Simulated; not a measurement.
# BP (F-43m): Mo_B, q = 0, part 2 of 2

One charge state (0) of a substitutional impurity in BP (F-43m), run in a cell of 54 host atoms with 1 B taken out and 1 Mo put in.

Plane-wave PAW DFT, r2SCAN; relaxation and single points of a defect supercell.

So far: The starting structure; Geometry, r2SCAN.

## 2. Geometry, r2SCAN (continued)

Level of this step: plane-wave PAW DFT, r2SCAN; relaxation of all atoms of a defect supercell; PAW set soft_1.

Step by step:

```
step  energy less that of the first step (eV)  largest force component (eV/Å)
   1                                   0.0000                          8.5010
   2                                  -5.4931                          2.1562
   3                                  -6.5754                          0.2602
   4                                  -6.5939                          0.0462
   5                                  -6.5946                          0.0130
```

The atoms that moved most (Å, from the sites as typed, ahead of the random displacement, the mean shift of all atoms taken out):

```
atom      dx      dy      dz  length
 P22  -0.163  -0.162  -0.162   0.282
 P28   0.144  -0.134   0.144   0.243
 P40  -0.136   0.141   0.144   0.243
 P24   0.144   0.140  -0.137   0.243
 B41  -0.035   0.003  -0.035   0.049
 B25   0.035   0.002  -0.031   0.047
  B9  -0.031   0.002   0.035   0.046
 B45  -0.034  -0.029   0.008   0.046
```

The largest force component ends at 0.0130 eV/Å, within the tolerance of 0.02 eV/Å. The energy fell by 6.59 eV, counted from the randomly displaced start.

Neighbours of Mo47 at the end:

```
atom  distance (Å)
 P22         2.209
 P24         2.220
 P28         2.220
 P40         2.220
 B29         3.222
 B45         3.223
 B41         3.228
 B35         3.246
 B51         3.246
 B37         3.247
  B5         3.247
  B9         3.254
 B25         3.255
 B43         3.276
 B11         3.276
 B53         3.283
```

## 3. Single point

This run also reports how far each state near the gap is spread, and the spin density at the nuclei.

q0_M1.point/input.yaml

```yaml
crystal:
  checkpoint: "../q0_M1.relax.run"
  host: checkpoint
basis:
  ecutwfc: 500
  xc_grid: 2
hamiltonian:
  xc: r2scan
  pseudopotentials: { kind: paw, paw: { folder: soft_1 } }
kpoints:
  mp_grid: { grid: [2, 2, 2], shift: [0.5, 0.5, 0.5] }
magnetization:
  spin_polarized: true
  initial_magnetization: 1
  spin_locking: { lock_magnetization: hard }
scf:
  occupations: { method: fixed }
  max_iter: 100
output:
  forces: true
  eigenvalues: true
  charged_corrections:
    epsilon: 9.31
    static_epsilon: 9.42
    defect_position: [0.666667, 0.333333, 0.666667]
  eigenstates: { localisation: true }
  populations: true
  efg: {}
checkpoint:
  read: "../q0_M1.relax.run"
  write: "../q0_M1.point.run"
  compress: false
  write_wavefunctions: false
  write_every: 100000
```

Launch:

```console
dft run input.yaml --threads 4 --pin off --max-ram 7536MiB --backend cpu --events-out ev --progress --plain --runs-dir out
```

Numbers of over 12 decimals in the logs are rounded to 6 here.

What it wrote:

```text
[...]
crystal.checkpoint: the structure is that of <dir>, a `relax` run, at its step 5: its result, under r2scan at a charge of 0 e; 54 atoms read, 1 with a starting moment; crystal.structure_sha256 for this input is
Mo: output.efg is read without spin–orbit coupling, which moves field gradients at and beside such atoms by some per cent and up to a factor of two; PAW files take it under magnetization.noncollinear and magnetization.spin_orbit
[...]
Crystal: 54 atoms, lattice volume = 630.129 Å³
Basis set: ecut = 500 eV, 16049 PW (Γ), exchange–correlation on 144×144×144 points (8 copies of the dense FFT grid, shifted against one another)
Bands: 168, of which v1, the nominal top of the filled ones, is band 114 counted from 1 (113 counted from 0)
Symmetry: 1 space group operations
[...]
k-points: 4 of 8 (time reversal used)
[...]
Stability of the state it starts from, as read at its close in the collinear treatment: not read, because the mixer in use, unlike msr1, does not test its closes by its own steps (another_mixer); its run was given moments
Starting moments: Σ|m| = 1 μB on 1 of 54 sites; this step starts from the density that it was given
[...]
SCF iter   1: F=—  HF=-29556.401644 eV  |F-HF|=—  |Δ(HF+E_count)|=         —  Δρ=1.51e-6 (↑1.44e-6 ↓1.51e-6)  dr2=3.91e-8  dr2_τ=2.89e-10  dr2_m=4.63e-11  M=1.000 μB ∫|m|=1.245 μB  β_m=1.20  ethr=5.46e-11  ⟨swp⟩=3.0  Hψ=3165  notcnv=0
[...]
SCF iter   2: F=-29556.401644 eV  HF=-29556.401644 eV  |F-HF|=8.16e-9  |Δ(HF+E_count)|=   5.92e-9  Δρ=1.11e-6 (↑1.10e-6 ↓1.11e-6)  dr2=2.22e-8  dr2_τ=1.61e-10  dr2_m=3.63e-12  M=1.000 μB ∫|m|=1.245 μB  ethr=1.72e-11  ⟨swp⟩=3.0  Hψ=2735  notcnv=0
SCF 1 converged in 2 iterations: F = -29556.401644 eV  dr2 = 2.22e-8
[...]
this state was not tested for a lower state beside it, because the mixer in use, unlike msr1, does not test its closes by its own steps (another_mixer; see scf.mixing.algorithm and scf.lower_state_search)
SCF converged after 2 iterations
Magnetization: 1.0000 μB (114.0000 up, 113.0000 down)
Absolute magnetization: 1.2471 μB (∫|ρ↑−ρ↓|, with the PAW one-centre terms)
[...]
Per-site moments (μB) at R_I (Å): [(-6.843622487581e-5, 0.808642), (0.000529823, 0.793429), (1.1929630330933007e-5, 0.808361), [... 51 left out ...]
Free energy (F): -29556.401644 eV
[...]
Internal energy: -29556.401644 eV  (E = F + TS)
E sigma→0 (E₀):  -29556.401644 eV
Fermi energy:    10.413362 (↑ 9.987116, ↓ 10.413362) eV
[...]
--- Forces (eV/Å), atoms counted from 1 ---
  atom   1  B      0.00272058    -0.00264843     0.00121939
  atom   2  P      0.00195199    -0.00170482     0.00052373
  [... 2 atoms left out ...]
  atom   5  B     -0.00466397     0.00409496     0.00211899
  [... 5 atoms left out ...]
  atom  11  B     -0.00428316     0.00225245     0.00127869
  [... 10 atoms left out ...]
  atom  22  P     -0.00031531    -0.01137768    -0.00828742
  [... 1 atom left out ...]
  atom  24  P      0.00345182     0.00704419     0.00280642
  [... 3 atoms left out ...]
  atom  28  P      0.00063656     0.00661257     0.00162241
  [... 11 atoms left out ...]
  atom  40  P      0.00170548    -0.00286559     0.00250809
  [... 2 atoms left out ...]
  atom  43  B     -0.00368939    -0.00166189    -0.00124808
  [... 3 atoms left out ...]
  atom  47  Mo    -0.01308110    -0.00910626    -0.00867202
  [... 3 atoms left out ...]
  atom  51  B      0.00843613    -0.00345912     0.00424573
  [... 1 atom left out ...]
  atom  53  B      0.00083801    -0.00230315     0.00069154
  [... 1 atom left out ...]
  max |Σ_I F_I| component: 3.18e-3 eV/Å
--- PAW observables at the nuclei: V_zz in 10²¹ V/m², potentials from the cell's mean, atoms counted from 1 ---
  [... 8 lines on atoms farther from the defect left out ...]
  atom   5  B  V_zz =    -0.127549   η = 0.5394   by run symmetry: allowed
            electrostatic potential = -326.406447 V   contact ρ = 485.171469 e/Å³   contact ρ_s (e/Å³): all electrons +0.071580, valence +0.079370
  [... 10 lines on atoms farther from the defect left out ...]
  atom  11  B  V_zz =    +0.117478   η = 0.8474   by run symmetry: allowed
[...]
atom  22  P  V_zz =    -4.641398   η = 0.0109   by run symmetry: allowed
[...]
atom  24  P  V_zz =    -4.966652   η = 0.0175   by run symmetry: allowed
[...]
atom  28  P  V_zz =    -4.949806   η = 0.0344   by run symmetry: allowed
[...]
atom  40  P  V_zz =    -4.965167   η = 0.0156   by run symmetry: allowed
[...]
atom  43  B  V_zz =    +0.118099   η = 0.8587   by run symmetry: allowed
[...]
atom  47  Mo V_zz =    -4.796179   η = 0.2017   by run symmetry: allowed
[...]
atom  51  B  V_zz =    -0.127336   η = 0.7369   by run symmetry: allowed
[...]
atom  53  B  V_zz =    -0.145405   η = 0.3451   by run symmetry: allowed
[...]
--- Band table (eV; the first three rows and the last of 8) ---
[...]
[... further k-points left out ...]
--- Löwdin populations: 54 sites ---
  site symbol       q [e]    m [muB]
     0      B      3.6362    -0.0002
     1      P      4.2612    -0.0004
  [... 2 atoms left out ...]
     4      B      3.6597     0.0260
  [... 5 atoms left out ...]
    10      B      3.6610     0.0204
  [... 10 atoms left out ...]
    21      P      4.4108    -0.0283
  [... 1 atom left out ...]
    23      P      4.4213    -0.0262
  [... 3 atoms left out ...]
    27      P      4.4219    -0.0261
  [... 11 atoms left out ...]
    39      P      4.4213    -0.0262
  [... 2 atoms left out ...]
    42      B      3.6610     0.0203
  [... 3 atoms left out ...]
    46     Mo     13.9561     0.9132
  [... 3 atoms left out ...]
    50      B      3.6598     0.0262
  [... 1 atom left out ...]
    52      B      3.6701     0.0052
  [... 1 atom left out ...]
  spilling = 0.008410 (of n_electrons = 227.000000)
```

Elapsed: 60 s, on 4 threads of Arm Neoverse V1, shared host; peak memory 3.1 GiB.

States next to the filling edge at the first k-point, on the run's own zero (eigenstates.tsv). The participation number counts the atoms that a state is spread over, of 54; bands count from 0.

```
spin  band  energy (eV)  occupation  participation  largest share on  share
down   107        8.463        1.00           38.3              Mo47   0.08
down   108        8.490        1.00           35.9              Mo47   0.09
down   109        8.638        1.00           35.4              Mo47   0.10
down   110        9.222        1.00           49.0              Mo47   0.04
down   111        9.236        1.00           49.0              Mo47   0.04
down   112       10.159        1.00            3.7              Mo47   0.51
down   113       10.367        0.00            3.9              Mo47   0.49
down   114       11.445        0.00           39.0              Mo47   0.07
down   115       11.608        0.00           48.5              Mo47   0.03
down   116       11.616        0.00           48.1              Mo47   0.04
down   117       11.779        0.00           41.2              Mo47   0.06
  up   108        8.424        1.00           39.9              Mo47   0.08
  up   109        8.595        1.00           41.3              Mo47   0.08
  up   110        9.185        1.00           30.0              Mo47   0.14
  up   111        9.204        1.00           48.2              Mo47   0.04
  up   112        9.313        1.00            5.1              Mo47   0.43
  up   113        9.583        1.00            3.4              Mo47   0.53
  up   114       11.409        0.00           33.7              Mo47   0.09
  up   115       11.576        0.00           49.3                P8   0.03
  up   116       11.585        0.00           49.1               B21   0.03
  up   117       11.755        0.00           41.8              Mo47   0.07
  up   118       11.816        0.00           45.1               P30   0.03
```

Löwdin populations of the atoms near the centre, and their excess over far atoms of the same element, which can also hold differences between inequivalent host sites (the log counts sites from 0):

```
atom  distance from the centre (Å)  electrons  excess
Mo47                          0.04     13.956       -
 P40                          2.20      4.421   0.139
 P28                          2.21      4.422   0.140
 P24                          2.21      4.421   0.139
 P22                          2.25      4.411   0.129
 B11                          3.24      3.661   0.025
 B43                          3.24      3.661   0.025
 B51                          3.24      3.660   0.024
```

The largest moments in the atoms' spheres: Mo47 0.51, B51 0.02, B35 0.02, B37 0.02, B5 0.02, B29 0.01 μB.

Isotropic hyperfine couplings from the contact spin densities (Fermi contact term with core polarisation, no dipolar part), the largest:

```
atom  isotope  distance from the centre (Å)  contact spin density (e/Å³)  A (MHz)
 P22      31P                          2.25                       -0.212    -57.0
 P24      31P                          2.21                       -0.193    -51.8
 P40      31P                          2.20                       -0.193    -51.7
 P28      31P                          2.21                       -0.189    -50.8
Mo47     95Mo                          0.04                       -0.738     32.0
 B37      11B                          3.25                       0.0717     15.2
 B51      11B                          3.24                       0.0717     15.2
  B5      11B                          3.24                       0.0716     15.2
 B29      11B                          3.26                       0.0716     15.2
 B35      11B                          3.25                       0.0716     15.2
```

From the caveats of place-levels on the r2SCAN run of this state at a 2×2×2 shifted mesh, each cut to its opening words:

- charge 0 (1 μB): filled levels lie above empty ones at the fixed electron count
- charge 0 (1 μB): flagged: stability check not made

## 4. What came out

```yaml
charge: 0
total_moment: 1.00 μB, locked in the input
energy_gained_in_the_first_finished_relaxation_of_this_state_as_set_up: 6.59 eV, from the randomly displaced start
largest_displacement_from_the_ideal_sites: 0.28 Å
neighbours_of_mo47: P 2.21, P 2.22, P 2.22, P 2.22, B 3.22, B 3.22, B 3.23, B 3.25, B 3.25, B 3.25, B 3.25, B 3.25, B 3.25, B 3.28 Å
move_of_mo47_off_its_site: 0.04 Å
states_at_the_filling_edge: highest filled above lowest empty
largest_moment_in_an_atom_s_sphere: 0.51 μB on Mo47
```

In words: At charge 0 the cell relaxes by 6.59 eV from its start (a figure that depends in part on that start) in its first finished relaxation; after the last one (r2SCAN) atoms stand up to 0.28 Å from the ideal sites. place-levels (r2SCAN) holds charge 0 at 1 μB (lowest) and 3 μB (0.68 eV over the lowest), and puts (+1/0) at 0.51 eV and (0/−1) at 1.23 eV above the valence top, with a gap of 1.41 eV. The energy fell by 6.595 eV from the randomly displaced start; against the sites as typed, P22 ends farthest off, by 0.28 Å, once the mean shift is taken out. Under r2SCAN at a 2×2×2 shifted mesh, the highest filled level lies above the lowest empty one, over k-points or spin channels, which fixed occupations don't describe. What this leaves open: r2SCAN makes the gap too small and tends to spread out bound carriers.

[Logs are printed without paths, hosts, clocks, repeated set-up lines and the standing remarks that a program may print on its own settings, such as how far it seeks lower states.]

[Hosts, paths, dates, database ids (printed as entryN), source tags and the programs' standing remarks are cut or masked in the printed files.]

[A defect's name tells the site on which it was built; relaxed atoms can leave that site.]

[For some hosts the program warned that the k-mesh of the response run may be too coarse for force constants and the static dielectric constant; such warnings are not shown here.]
